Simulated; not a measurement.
# Phonons of P (Cmce, 4 atoms in the cell) against volume

Wanted: Grüneisen parameters and pressure coefficients of the modes of P (Cmce, 4 atoms in the cell).

Program: an electronic-structure code. Level of theory: DFT PBEsol+D3(BJ), scalar-relativistic, plane waves, PAW; PAW set soft_1. Results are calculated unless marked as measured.

**Measured values to reproduce.**

“Access and in situ Growth of Phosphorene-Precursor Black Phosphorus” (2014, arxiv:1406.7275) quotes from earlier work for P, orthorhombic black phosphorus (A17) (earlier preparation with Au, Sn and SnI4): lattice constant a (a, Cmce setting, earlier report) 3.3164 ± 0.0001 Å [Earlier literature value quoted for comparison; sample form and measurement conditions …]; lattice constant b (b, Cmce setting, stacking direction, earlier report) 10.484 ± 0.002 Å [Earlier literature value quoted for comparison; sample form and measurement conditions …]; lattice constant c (c, Cmce setting, earlier report) 4.379 ± 0.001 Å [Earlier literature value quoted for comparison; sample form and measurement conditions …].

For P, orthorhombic black phosphorus (bulk crystal grown by vapour transport with SnI4/Sn mineralizer), “Revisiting the Growth of Black Phosphorus in Sn-I Assisted Reactions” (2019, pmc:6362402) gives, by Raman spectroscopy, 532 nm laser: Raman mode (A_g^1) about 361 cm⁻¹; Raman mode (A_g^2) about 466 cm⁻¹.

### Step 1. The starting structure

It takes space group Cmce (No. 64, orthorhombic). Conventional cell: a = 3.316 Å, b = 10.484 Å, c = 4.379 Å, α = 90.00°, β = 90.00°, γ = 90.00°. Nearest to P lie 3 P at 2.22 to 2.24 Å.

### Step 2. Relaxation

The cell and atoms are relaxed, since residual forces and stress would shift the frequencies.

The input, input.yaml:

```yaml
crystal:
  lattice:
    - [1.6582, -5.242, 0.0]
    - [1.6582, 5.242, 0.0]
    - [0.0, 0.0, 4.3793]
  atoms:
    - { symbol: P, position: [0.89838, 0.10162, 0.08068] }
    - { symbol: P, position: [0.60162, 0.39838, 0.58068] }
    - { symbol: P, position: [0.10162, 0.89838, 0.91932] }
    - { symbol: P, position: [0.39838, 0.60162, 0.41932] }
kpoints:
  mp_grid: { grid: [12, 12, 8] }
hamiltonian:
  xc: pbesol
  dispersion: d3bj
  pseudopotentials: { kind: paw, paw: { folder: soft_1 }, xc_functional: pbe }
scf:
  occupations: { method: gaussian, width: 0.01 }
output:
  forces: true
  stress: true
  eigenvalues: true
  write_density: true
  write_potential: true
  elf: true
  volumetric_format: npy
relax:
  adjacent_minimum: "off"
  f_tol: 0.005
  max_steps: 80
  cell: { stress_tol: 0.05 }
```

Started as:

```console
dft run input.yaml --threads 4 --pin off --max-ram 16384MiB --backend cpu --events-out ev --progress --plain --runs-dir out
```

Numbers of over 12 decimals in the logs are rounded to 6 here.

Log:

```text
Engine: dft, x86_64-unknown-linux-gnu
Pseudopotentials: kind: paw
Pseudopotential: P, paw, valence charge 5, recommended cutoff 420 eV (normal), soft_1/P.paw
Functional definition: PBEsol
  exchange = pbesol_x
  correlation = pbesol_c
Crystal: 4 atoms, lattice volume = 76.132 Å³
Basis set: ecut = 420 eV, 1491 PW (Γ), exchange–correlation on 80×80×60 points (8 copies of the dense FFT grid, shifted against one another)
Bands: 14, of which v1, the nominal top of the filled ones, is band 10 counted from 1 (9 counted from 0)
Symmetry: 8 space group operations
Space group: Cmce (ITA 64), of the structure as read, at distance tolerance 4.2e-5 Å
k-points: 215 of 1152
Non-local potential: P, projectors of the file, l = 0: 2, l = 1: 2, l = 2: 1
PAW form: soft (Blöchl's): semilocal exchange-correlation on the pseudo side does not see the compensation charge
PAW frozen core: P, regenerated for the run's functional, and the local potential with it (the file was generated under x = pbe(κ = 0.804, μ = 0.219515), c = pbe(β = 0.066725))
PAW one-centre angular grid: P, 110 points (default); XC on 64 Gauss nodes
Initial density: superposition of atomic densities (chi_scale 0.1, normalization cell)
Initial wavefunctions: pseudopotential atomic-orbital guess
Functional: x = pbesol(κ = 0.804, μ = 0.123457), c = pbesol(β = 0.046)
SCF iter   1: F=—  HF=-2961.507053 eV  |F-HF|=—  |Δ(HF+E_count)|=         —  Δρ=3.84e-2  dr2=7.10e-1  ethr=3.10e-3  ⟨swp⟩=8.1  Hψ=24345  notcnv=0
preconditioner: auto → none  [insulator: Δε(μ)=0.020 eV  Ē_g=8.962 eV  σ=0.010 eV  W_gap=0.50  n_scr=12 (ndim 8)  ℏωp=19.0 eV  f_vac=0.000  D(μ)=0.42/eV (n_scr^D=0)  ε∞_Penn≈5.5]
SCF iter   2: F=—  HF=-2961.340495 eV  |F-HF|=—  |Δ(HF+E_count)|=   1.67e-1  Δρ=1.76e-2  dr2=1.35e-1  ethr=3.10e-3  ⟨swp⟩=1.0  Hψ=4734  notcnv=0
SCF iter   3: F=—  HF=-2961.303696 eV  |F-HF|=—  |Δ(HF+E_count)|=   3.68e-2  Δρ=8.57e-4  dr2=5.95e-4  ethr=6.77e-4  ⟨swp⟩=2.6  Hψ=4920  notcnv=0
SCF iter   4: F=—  HF=-2961.303957 eV  |F-HF|=—  |Δ(HF+E_count)|=   2.62e-4  Δρ=3.87e-4  dr2=3.81e-4  ethr=2.97e-6  ⟨swp⟩=3.2  Hψ=7939  notcnv=0
SCF iter   5: F=—  HF=-2961.303852 eV  |F-HF|=—  |Δ(HF+E_count)|=   1.05e-4  Δρ=1.43e-4  dr2=8.49e-6  ethr=1.90e-6  ⟨swp⟩=2.0  Hψ=4493  notcnv=0
SCF iter   6: F=—  HF=-2961.303856 eV  |F-HF|=—  |Δ(HF+E_count)|=   3.72e-6  Δρ=2.57e-5  dr2=7.92e-7  ethr=4.25e-8  ⟨swp⟩=2.6  Hψ=5498  notcnv=0
SCF iter   7: F=-2961.303856 eV  HF=-2961.303856 eV  |F-HF|=5.95e-10  |Δ(HF+E_count)|=   1.13e-7  Δρ=5.60e-6  dr2=2.05e-8  ethr=5.00e-10  ⟨swp⟩=13.4  Hψ=28409  notcnv=0
SCF 1 converged in 7 iterations: F = -2961.303856 eV  dr2 = 2.05e-8
  greatest PAW one-centre occupation: 0.804 electrons in one spin orbital (limit 2), on the P atom at site 3 (counted from 0), in its partial waves of l = 0
relax step   1: F+E_penalty+E_count = -2961.30385579 eV  Δ(F+E_penalty+E_count) = +0.000e0 eV  max|allowed force component| = 8.897e-2 eV/Å  Δτ_max = 0.0000 Å  P = -3.424 GPa  Ω = 76.132 Å³  (7 SCF iters, dr2 threshold 1.00e-7 eV, accepted)
Crystal: 4 atoms, lattice volume = 68.098 Å³
Basis set: ecut = 420 eV, 1347 PW (Γ), exchange–correlation on 80×80×60 points (8 copies of the dense FFT grid, shifted against one another)
Initial density: handed on by an earlier stage of this run
Initial wavefunctions: those handed on with the density
iter 1 solved again at ethr=1.42e-4 eV; its pass at ethr=3.10e-3 eV (dr2=2.84e-2 eV) is discarded
SCF iter   1: F=—  HF=-2961.434921 eV  |F-HF|=—  |Δ(HF+E_count)|=         —  Δρ=7.69e-3  dr2=2.89e-2  ethr=1.42e-4  ⟨swp⟩=1.8  Hψ=27512  notcnv=0
preconditioner: auto → none  [insulator: Δε(μ)=0.052 eV  Ē_g=9.105 eV  σ=0.010 eV  W_gap=0.53  n_scr=12 (ndim 8)  ℏωp=20.1 eV  f_vac=0.000  D(μ)=0.44/eV (n_scr^D=0)  ε∞_Penn≈5.9]
SCF iter   2: F=—  HF=-2961.426600 eV  |F-HF|=—  |Δ(HF+E_count)|=   8.32e-3  Δρ=3.34e-3  dr2=3.92e-3  ethr=1.42e-4  ⟨swp⟩=3.0  Hψ=5779  notcnv=0
SCF iter   3: F=—  HF=-2961.426003 eV  |F-HF|=—  |Δ(HF+E_count)|=   5.97e-4  Δρ=8.19e-4  dr2=5.32e-4  ethr=1.96e-5  ⟨swp⟩=3.3  Hψ=5600  notcnv=0
SCF iter   4: F=—  HF=-2961.425937 eV  |F-HF|=—  |Δ(HF+E_count)|=   6.62e-5  Δρ=3.14e-4  dr2=1.46e-4  ethr=2.66e-6  ⟨swp⟩=2.4  Hψ=5510  notcnv=0
SCF iter   5: F=—  HF=-2961.425902 eV  |F-HF|=—  |Δ(HF+E_count)|=   3.51e-5  Δρ=8.47e-5  dr2=2.75e-6  ethr=7.28e-7  ⟨swp⟩=2.0  Hψ=4466  notcnv=0
SCF iter   6: F=-2961.425902 eV  HF=-2961.425902 eV  |F-HF|=3.11e-8  |Δ(HF+E_count)|=   1.12e-7  Δρ=9.16e-6  dr2=6.35e-8  ethr=2.00e-9  ⟨swp⟩=13.8  Hψ=28374  notcnv=0
SCF 2 converged in 6 iterations: F = -2961.425902 eV  dr2 = 6.35e-8
  greatest PAW one-centre occupation: 0.806 electrons in one spin orbital (limit 2), on the P atom at site 3 (counted from 0), in its partial waves of l = 0
relax step   2: F+E_penalty+E_count = -2961.42590174 eV  Δ(F+E_penalty+E_count) = -1.220e-1 eV  max|allowed force component| = 1.011e-1 eV/Å  Δτ_max = 0.0810 Å  P = -0.369 GPa  Ω = 68.098 Å³  energy of the carried Pulay correction = +4.937e-4 eV  (6 SCF iters, dr2 threshold 4.00e-7 eV, accepted)
Crystal: 4 atoms, lattice volume = 64.866 Å³
Basis set: ecut = 420 eV, 1273 PW (Γ), exchange–correlation on 80×80×60 points (8 copies of the dense FFT grid, shifted against one another)
iter 1 solved again at ethr=2.20e-5 eV; its pass at ethr=3.10e-3 eV (dr2=4.41e-3 eV) is discarded
SCF iter   1: F=—  HF=-2961.457078 eV  |F-HF|=—  |Δ(HF+E_count)|=         —  Δρ=3.76e-3  dr2=4.58e-3  ethr=2.20e-5  ⟨swp⟩=3.4  Hψ=29373  notcnv=0
preconditioner: auto → none  [insulator: Δε(μ)=0.018 eV  Ē_g=9.202 eV  σ=0.010 eV  W_gap=0.67  n_scr=12 (ndim 8)  ℏωp=20.6 eV  f_vac=0.000  D(μ)=0.78/eV (n_scr^D=2)  ε∞_Penn≈6.0]
SCF iter   2: F=—  HF=-2961.456343 eV  |F-HF|=—  |Δ(HF+E_count)|=   7.35e-4  Δρ=1.77e-3  dr2=9.52e-4  ethr=2.20e-5  ⟨swp⟩=1.8  Hψ=3447  notcnv=0
SCF iter   3: F=—  HF=-2961.456271 eV  |F-HF|=—  |Δ(HF+E_count)|=   7.20e-5  Δρ=1.84e-4  dr2=6.56e-5  ethr=4.76e-6  ⟨swp⟩=3.0  Hψ=5946  notcnv=0
SCF iter   4: F=—  HF=-2961.456246 eV  |F-HF|=—  |Δ(HF+E_count)|=   2.52e-5  Δρ=9.77e-5  dr2=7.91e-6  ethr=3.28e-7  ⟨swp⟩=2.0  Hψ=4501  notcnv=0
iter 5 did not close the SCF: its close was put off for the readings that it lacked (scf_convergence_deferred on its scf_iter line)
SCF iter   5: F=-2961.456244 eV  HF=-2961.456244 eV  |F-HF|=4.81e-8  |Δ(HF+E_count)|=   1.67e-6  Δρ=2.06e-5  dr2=1.81e-7  ethr=3.96e-8  ⟨swp⟩=2.3  Hψ=4654  notcnv=0
SCF iter   6: F=-2961.456244 eV  HF=-2961.456244 eV  |F-HF|=2.25e-10  |Δ(HF+E_count)|=   1.38e-9  Δρ=3.56e-6  dr2=4.56e-9  ethr=9.06e-10  ⟨swp⟩=9.2  Hψ=25418  notcnv=0
SCF 3 converged in 6 iterations: F = -2961.456244 eV  dr2 = 4.56e-9
relax step   3: F+E_penalty+E_count = -2961.45624439 eV  Δ(F+E_penalty+E_count) = -3.034e-2 eV  max|allowed force component| = 1.379e-1 eV/Å  Δτ_max = 0.0371 Å  P = +1.020 GPa  Ω = 64.866 Å³  energy of the carried Pulay correction = +7.083e-4 eV  (6 SCF iters, dr2 threshold 4.00e-7 eV, accepted)
[...]
relax step   4: F+E_penalty+E_count = -2961.48217553 eV  Δ(F+E_penalty+E_count) = -2.593e-2 eV  max|allowed force component| = 2.371e-1 eV/Å  Δτ_max = 0.0330 Å  P = +1.646 GPa  Ω = 63.184 Å³  energy of the carried Pulay correction = +8.239e-4 eV  (6 SCF iters, dr2 threshold 4.00e-7 eV, accepted)
[...]
relax step   5: F+E_penalty+E_count = -2961.46870006 eV  Δ(F+E_penalty+E_count) = +1.348e-2 eV  max|allowed force component| = 3.151e-1 eV/Å  Δτ_max = 0.0513 Å  P = -1.945 GPa  Ω = 62.730 Å³  energy of the carried Pulay correction = +8.556e-4 eV  (6 SCF iters, dr2 threshold 4.00e-7 eV, rejected (line search))
[...]
relax step   6: F+E_penalty+E_count = -2961.49038595 eV  Δ(F+E_penalty+E_count) = -8.210e-3 eV  max|allowed force component| = 3.183e-2 eV/Å  Δτ_max = 0.0148 Å  P = -0.409 GPa  Ω = 63.834 Å³  energy of the carried Pulay correction = +7.789e-4 eV  (8 SCF iters, accepted)
[...]
relax step   7: F+E_penalty+E_count = -2961.49073846 eV  Δ(F+E_penalty+E_count) = -3.525e-4 eV  max|allowed force component| = 1.032e-2 eV/Å  Δτ_max = 0.0080 Å  P = +0.069 GPa  Ω = 63.114 Å³  energy of the carried Pulay correction = +8.288e-4 eV  (6 SCF iters, dr2 threshold 4.00e-7 eV, accepted)
[...]
relax step   8: F+E_penalty+E_count = -2961.49108306 eV  Δ(F+E_penalty+E_count) = -3.446e-4 eV  max|allowed force component| = 3.606e-4 eV/Å  Δτ_max = 0.0042 Å  P = +0.020 GPa  Ω = 63.362 Å³  energy of the carried Pulay correction = +8.115e-4 eV  (6 SCF iters, dr2 threshold 1.38e-7 eV, accepted)
[...]
relax step   9: F+E_penalty+E_count = -2961.49108609 eV  Δ(F+E_penalty+E_count) = -3.026e-6 eV  max|allowed force component| = 5.175e-4 eV/Å  Δτ_max = 0.0008 Å  P = -0.004 GPa  Ω = 63.400 Å³  energy of the carried Pulay correction = +8.089e-4 eV  (6 SCF iters, accepted)
Basis set: ecut = 420 eV, 1245 PW (Γ), exchange–correlation on 72×72×54 points (8 copies of the dense FFT grid, shifted against one another)
Initial wavefunctions: pseudopotential atomic-orbital guess (no wavefunctions were taken with the density)
iter 1 solved again at ethr=4.54e-7 eV; its pass at ethr=3.10e-3 eV (dr2=9.08e-5 eV) is discarded
SCF iter   1: F=—  HF=-2961.490624 eV  |F-HF|=—  |Δ(HF+E_count)|=         —  Δρ=4.68e-5  dr2=1.10e-7  ethr=4.54e-7  ⟨swp⟩=3.6  Hψ=33957  notcnv=0
eigensolver tolerance schedule: the retry pair's looser diagonalisation over-reported the residual by 825.60 of it (diagonalisation noise at 0.14 of the residual, at the tolerance the schedule requests for it); recorded, not acted on — ethr = c·dr2/N_el stays at c = 1.0e-1
preconditioner: auto → none  [insulator: Δε(μ)=0.084 eV  Ē_g=9.224 eV  σ=0.010 eV  W_gap=1.00  n_scr=12 (ndim 8)  ℏωp=20.9 eV  f_vac=0.000  D(μ)=0.00/eV (n_scr^D=0)  ε∞_Penn≈6.1]
SCF iter   2: F=—  HF=-2961.490625 eV  |F-HF|=—  |Δ(HF+E_count)|=   8.56e-7  Δρ=2.36e-5  dr2=2.81e-8  ethr=5.49e-10  ⟨swp⟩=3.2  Hψ=6150  notcnv=0
SCF iter   3: F=—  HF=-2961.490625 eV  |F-HF|=—  |Δ(HF+E_count)|=   2.22e-7  Δρ=9.16e-7  dr2=1.87e-9  ethr=1.41e-10  ⟨swp⟩=2.5  Hψ=4830  notcnv=0
SCF iter   4: F=—  HF=-2961.490625 eV  |F-HF|=—  |Δ(HF+E_count)|=  5.11e-10  Δρ=2.69e-7  dr2=4.60e-11  ethr=9.33e-12  ⟨swp⟩=2.0  Hψ=4448  notcnv=0
iter 5 did not close the SCF: its close was put off for the readings that it lacked (scf_convergence_deferred on its scf_iter line)
SCF iter   5: F=-2961.490625 eV  HF=-2961.490625 eV  |F-HF|=1.82e-12  |Δ(HF+E_count)|=  6.37e-12  Δρ=1.15e-7  dr2=3.48e-12  ethr=1.00e-12  ⟨swp⟩=2.2  Hψ=4038  notcnv=0
SCF iter   6: F=-2961.490625 eV  HF=-2961.490625 eV  |F-HF|=4.55e-13  |Δ(HF+E_count)|=  9.09e-13  Δρ=1.61e-8  dr2=7.19e-14  ethr=1.00e-12  ⟨swp⟩=5.7  Hψ=16017  notcnv=0
SCF 10 converged in 6 iterations: F = -2961.490625 eV  dr2 = 7.19e-14
relax step  10: F+E_penalty+E_count = -2961.49062510 eV  Δ(F+E_penalty+E_count) = +4.610e-4 eV  max|allowed force component| = 4.675e-4 eV/Å  Δτ_max = 0.0000 Å  P = -0.007 GPa  Ω = 63.400 Å³  stress off target by 2.36e-2 GPa  SCF on the basis re-selected at this cell (its energy is not comparable with the rows above)  (6 SCF iters)
basis re-selected at this cell: Δ(F+E_penalty+E_count) = +4.610e-4 eV, ΔP = -0.003 GPa vs the last step (what re-selecting the basis moved, of the pressure what is left beyond the Pulay correction that the steps carried, after the strain that the cell walked since its last selection, with what the two solves' SCF thresholds leave and, on support functions, any second-order correction that the steps lacked; it is no measure of the basis error at this ecutwfc). The dense FFT grid was sized anew with the basis: this SCF ran on 36×36×27 points, the steps before it on 40×40×30, so part of this shift can come from that change (see relax.cell in the input reference). [rest of the remark cut]
SCF converged after 6 iterations
Free energy (F): -2961.490625 eV
Harris-Foulkes:  -2961.490625 eV  (|F-HF|=4.55e-13)
Internal energy: -2961.490625 eV  (E = F + TS)
E sigma→0 (E₀):  -2961.490625 eV
Fermi energy:    9.823779 eV
--- Per-component energies (eV) ---
  E_band       = 59.637345
  E_kinetic    = 277.739316
  E_local      = -150.693434  (includes V_loc(G=0)·N_el)
  E_nonlocal   = 130.585938
  E_hartree    = 39.722203
  E_xc         = -290.482168
  E_vxc        = -246.750657  (∫ρ·V_xc dr)
  E_paw        = -2172.666788  (= ΣΔE_a)
  E_vpaw       = -30.688222  (= ΣTr[D̂ρ^β])
  E_aug_tail   = -0.000001  (compensation charges beyond the density's cutoff)
  E_ewald      = -794.454289
  E_disp       = -1.425785  (pairwise vdW)
  E_core_change = 0.184385  (= ΣΔE_core)
  E_smearing   = -0.000000  (= −TS)
  E_closure    = -0.000000  (closes the sum)
  Σ components = -2961.490625   (vs F -2961.490625, Δ=0.00e0)
--- Forces (eV/Å), atoms counted from 1 ---
  atom   1  P      0.00000000    -0.00046754    -0.00020861
  atom   2  P      0.00000000     0.00046754    -0.00020861
  atom   3  P     -0.00000000     0.00046754     0.00020861
  atom   4  P     -0.00000000    -0.00046754     0.00020861
  max |Σ_I F_I| component: 0.00e0 eV/Å
--- Stress (GPa, compression-positive) ---
       -0.015224      -0.000000       0.000000
       -0.000000       0.018960       0.000000
        0.000000       0.000000      -0.023551
  P = ⅓ Tr σ = -0.0066 GPa (-0.066 kbar)
--- Band table (eV; the first three rows and the last of 215) ---
  k-point 0: bands = [... 6 lower, 6.3262, 6.7832, 7.0533, 8.6498, 11.1340, 11.5803, 11.6536, 14.0580]
  k-point 1: bands = [... 6 lower, 5.5566, 6.8488, 8.1473, 8.2194, 10.9840, 11.7514, 12.4720, 13.2059]
  k-point 2: bands = [... 6 lower, 5.8865, 6.9967, 7.5068, 9.3845, 11.5125, 11.5376, 11.9671, 13.1217]
  k-point 214: bands = [... 6 lower, 7.5449, 7.5449, 8.9574, 8.9574, 10.8304, 10.8304, 11.9923, 11.9923]
--- Relaxed structure (9 steps of the walk, 8 accepted, 1 SCFs on fresh bases) ---
  F+E_penalty+E_count = -2961.49062510 eV   max|allowed force component| = 4.675e-4 eV/Å   (the final SCF, on the basis selected at the relaxed cell)
  cell:  # Å, volume = 63.3995 Å³
    - [1.672174, -4.953026, 5.271308397177939e-17]
    - [1.672174, 4.953026, -5.27130839717794e-17]
    - [0, -4.4037849797331836e-17, 3.827401]
  atoms:
    - { symbol: P, position: [0.888764, 0.111236, 0.056542] }
    - { symbol: P, position: [0.611236, 0.388764, 0.556542] }
    - { symbol: P, position: [0.111236, 0.888764, 0.943458] }
    - { symbol: P, position: [0.388764, 0.611236, 0.443458] }
```

It took 24 s on 4 threads of Intel Xeon Platinum 8488C (Sapphire Rapids), shared host; peak memory 0.6 GiB; 92 s of CPU time.

The steps of the relaxation:

| step | energy less that of the first step (eV) | largest force component (eV/Å) | pressure (GPa) | volume (Å³) |
| --- | --- | --- | --- | --- |
| 1 | 0.0000 | 0.0890 | -3.42 | 76.13 |
| 2 | -0.1220 | 0.1011 | -0.37 | 68.10 |
| 3 | -0.1524 | 0.1379 | 1.02 | 64.87 |
| 4 | -0.1783 | 0.2371 | 1.65 | 63.18 |
| 5 | -0.1648 | 0.3151 | -1.94 | 62.73 |
| 6 | -0.1865 | 0.0318 | -0.41 | 63.83 |
| 7 | -0.1869 | 0.0103 | 0.07 | 63.11 |
| 8 | -0.1872 | 0.0004 | 0.02 | 63.36 |
| 9 | -0.1872 | 0.0005 | 0.00 | 63.40 |
| 10* | -0.1868 | 0.0005 | -0.01 | 63.40 |

Relaxation steps marked * repeat the geometry before them on a plane-wave basis chosen anew for their cell, so energy and pressure can jump there. Relaxation step 5 was tried and not accepted.

Forces are held to the 8 operations that the run works with; a distortion that breaks them can't arise in this run.

| cell as run | before | after | change |
| --- | --- | --- | --- |
| a (Å) | 5.498 | 5.228 | -4.9 % |
| b (Å) | 5.498 | 5.228 | -4.9 % |
| c (Å) | 4.379 | 3.827 | -12.6 % |
| γ (°) | 144.89 | 142.69 | -1.5 % |
| volume (Å³/atom) | 19.03 | 15.85 | -16.7 % |

The atoms that moved most (Å, as changes of fractional coordinates times the final cell):

| atom | dx | dy | dz | length |
| --- | --- | --- | --- | --- |
| P1 | 0.000 | 0.095 | -0.092 | 0.133 |
| P4 | 0.000 | 0.095 | 0.092 | 0.133 |
| P3 | 0.000 | -0.095 | 0.092 | 0.133 |
| P2 | 0.000 | -0.095 | -0.092 | 0.133 |

Final coordinates:

```cif
data_structure
_symmetry_space_group_name_H-M 'P 1'
_symmetry_Int_Tables_number 1
_cell_length_a 5.2277
_cell_length_b 5.2277
_cell_length_c 3.8274
_cell_angle_alpha 90.000
_cell_angle_beta 90.000
_cell_angle_gamma 142.690
_cell_volume 63.40
loop_
_atom_site_label
_atom_site_type_symbol
_atom_site_fract_x
_atom_site_fract_y
_atom_site_fract_z
_atom_site_occupancy
P1 P 0.88876 0.11124 0.05654 1
P2 P 0.61124 0.38876 0.55654 1
P3 P 0.11124 0.88876 0.94346 1
P4 P 0.38876 0.61124 0.44346 1
```

This step gave:

```yaml
pressure: -0.006605 GPa
gap_on_the_k_mesh: 0 eV
volume_per_atom: 15.85 Å³
```

ELF in the ac plane of the cell as run, not the conventional one, at fractional y = 0.111, with atoms of P within 0.2 Å of it. It is the smooth field of the valence electrons, not physical close to the nuclei.

Ten even steps from '0' (0.02) to '9' (0.91), each cell a mean:
```
88777873169966
65679973137998
22479974102454
00268886300010
00146887410000
21125787311222
42113453113455
64234321026655
67667741158401
88877862169500
```
Columns run along a (5.2 Å), rows up along c (3.8 Å). Atoms in or near the plane, at fractional coordinates: P at (0.89, 0.06).

Valence density in the ac plane of the cell as run, not the conventional one, at fractional y = 0.111, with atoms of P within 0.2 Å of it. It is the smooth field of the valence electrons, not physical close to the nuclei.

Values in e/Å³, 10 rows by 14 columns, each cell a mean:
```
0.65 0.52 0.54 0.62 0.67 0.61 0.36 0.17 0.12 0.21 0.48 0.71 0.62 0.65
0.36 0.32 0.40 0.59 0.75 0.67 0.41 0.19 0.11 0.13 0.26 0.45 0.54 0.48
0.16 0.17 0.26 0.46 0.66 0.66 0.45 0.23 0.12 0.09 0.13 0.19 0.22 0.20
0.10 0.11 0.18 0.33 0.53 0.61 0.49 0.29 0.15 0.09 0.09 0.10 0.11 0.11
0.10 0.10 0.13 0.24 0.40 0.51 0.47 0.31 0.17 0.10 0.09 0.10 0.12 0.11
0.15 0.11 0.12 0.17 0.28 0.37 0.35 0.24 0.14 0.11 0.12 0.17 0.20 0.19
0.26 0.16 0.13 0.15 0.21 0.24 0.21 0.15 0.11 0.12 0.20 0.32 0.41 0.38
0.46 0.28 0.20 0.21 0.23 0.22 0.16 0.11 0.09 0.16 0.34 0.55 0.61 0.60
0.64 0.47 0.37 0.38 0.39 0.33 0.20 0.11 0.11 0.22 0.50 0.54 0.26 0.40
0.73 0.61 0.53 0.56 0.56 0.48 0.29 0.15 0.12 0.25 0.57 0.57 0.17 0.35
```
Columns run along a (5.2 Å), rows up along c (3.8 Å). Atoms in or near the plane, at fractional coordinates: P at (0.89, 0.06).

Electrostatic potential energy in the ac plane of the cell as run, not the conventional one, at fractional y = 0.111, with atoms of P within 0.2 Å of it. With pseudopotentials it is smooth inside the atoms' cores, unlike the true potential.

Values in eV, 10 rows by 14 columns, each cell a mean:
```
 -8   5   1 -14 -19  -7   5  11  12  10   1 -22 -35 -31
  6   8   5  -4  -7  -1   6  10  12  12   9   3  -4  -1
 11  11   9   5   3   3   6   9  12  13  12  11  10  10
 12  12  10   8   3  -1   2   7  11  12  13  12  12  12
 12  12  11   8   3  -2   1   7  11  12  12  12  12  11
 11  12  11   9   6   4   6   9  12  12  12  11  10  10
  8  11  11  11  10   9  10  12  12  12   9   6   3   4
 -2   8  10  10   9  10  12  13  12  10   3 -13 -26 -21
-19   4   7   4   2   6  10  12  12   9  -7 -35 -40 -39
-23   2   2  -9 -13  -3   7  11  12   8  -9 -36 -40 -40
```
Columns run along a (5.2 Å; values clipped at the 3rd and 97th percentile), rows up along c (3.8 Å). Atoms in or near the plane, at fractional coordinates: P at (0.89, 0.06).

In this step the volume went from 19.03 to 15.85 Å³/atom.

(Continued in part 2 of 3.)

[Logs are printed without paths, hosts, clocks, repeated set-up lines and the standing remarks that a program may print on its own settings, such as how far it seeks lower states.]

[Hosts, paths, dates, database ids (printed as entryN), source tags and the programs' standing remarks are cut or masked in the printed files.]
